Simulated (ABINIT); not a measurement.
Related calculations, starting from AlAs (F-43m).

```
Al As
1.0
     0.00000    2.83040    2.83040
     2.83040    0.00000    2.83040
     2.83040    2.83040    0.00000
Al As
1 1
Direct
  0.00000 0.00000 0.00000
  0.25000 0.25000 0.25000
```

The cell and positions come from the Crystallography Open Database and are kept as given unless a step says otherwise.

G0W0 on PBE (4×4×4 mesh, Godby-Needs plasmon pole), bands and screening cutoff raised together. Program: ABINIT 10.8.3.

```tsv
run	1000 / bands	G0W0 gap (eV)
806 bands, screening to 466.9 eV	1.241	2.092
360 bands, screening to 269.4 eV	2.778	2.045
241 bands, screening to 203.5 eV	4.149	2.010
156 bands, screening to 149.7 eV	6.41	1.946
```

Fit the values against 1000 / bands by a straight line and predict the withheld run, 548 bands, screening to 359.2 eV (1000 / bands = 1.825). How good is the prediction?

Least squares: the means are x = 3.645 and y = 2.023 eV; Σ(x − x̄)(y − ȳ) = -0.4045 and Σ(x − x̄)² = 14.43, so the slope is -0.02802.

G0W0: 2.125 −0.0280 x eV, with an r.m.s. residual of 0.002 eV. It predicts 2.074 eV; the run gave 2.075 eV, a miss of +0.001 eV, 1 % of the range of the series. The prediction is good.

The intercept estimates the gap at the basis limit on this mesh.

Limits: not at the basis limit; no spin-orbit coupling; coarse k mesh.

Wall times in the study that this comes from, which may hold more runs than are used here (ABINIT, PBE, AlAs, 2 atoms, cutoff 44 Ha), all on 4 MPI ranks of Arm Neoverse V1, shared host:

| run | k-mesh | bands | screening cutoff | frequencies | wall time |
| --- | --- | --- | --- | --- | --- |
| SCF | 6×6×6 | – | – | – | 14 s |
| states at fixed density | 4×4×4 | 1172 | – | – | 2.1 min |
| screening | 4×4×4 | 156 | 5.5 Ha | plasmon pole | 44 s |
| G0W0 self-energy | 4×4×4 | 156 | 5.5 Ha | plasmon pole | 15 s |
| screening | 4×4×4 | 241 | 7.5 Ha | plasmon pole | 89 s |
| G0W0 self-energy | 4×4×4 | 241 | 7.5 Ha | plasmon pole | 52 s |
| screening | 4×4×4 | 360 | 9.9 Ha | plasmon pole | 4.8 min |
| G0W0 self-energy | 4×4×4 | 360 | 9.9 Ha | plasmon pole | 2.7 min |
| screening | 4×4×4 | 548 | 13.2 Ha | plasmon pole | 14 min |
| G0W0 self-energy | 4×4×4 | 548 | 13.2 Ha | plasmon pole | 9.8 min |
| screening | 4×4×4 | 806 | 17.2 Ha | plasmon pole | 34 min |
| G0W0 self-energy | 4×4×4 | 806 | 17.2 Ha | plasmon pole | 29 min |

Each time is that of one step. Some steps read the files of earlier runs, which need not all be listed here.

[Paths, hosts, dates, memory and timing lines, banners, echoed tables and standing remarks are left out of the program output.]

[Logs are printed without paths, hosts, clocks, repeated set-up lines and the standing remarks that a program may print on its own settings, such as how far it seeks lower states.]

[Runs of the session that timed out or met a known fault of the program may be left out.]

[Hosts, paths, dates, database ids (printed as entryN), source tags and the programs' standing remarks are cut or masked in the printed files.]

[G0W0 gaps are taken among the corrected bands and points alone; a level outside them can change the order at an edge.]

[Where the unnamed code stands beside ABINIT at settings called matched, ABINIT's density can come from a denser mesh and the files from another edition; pairs whose starting gaps differed by over 0.03 eV were left out, so agreement reads better than it is.]
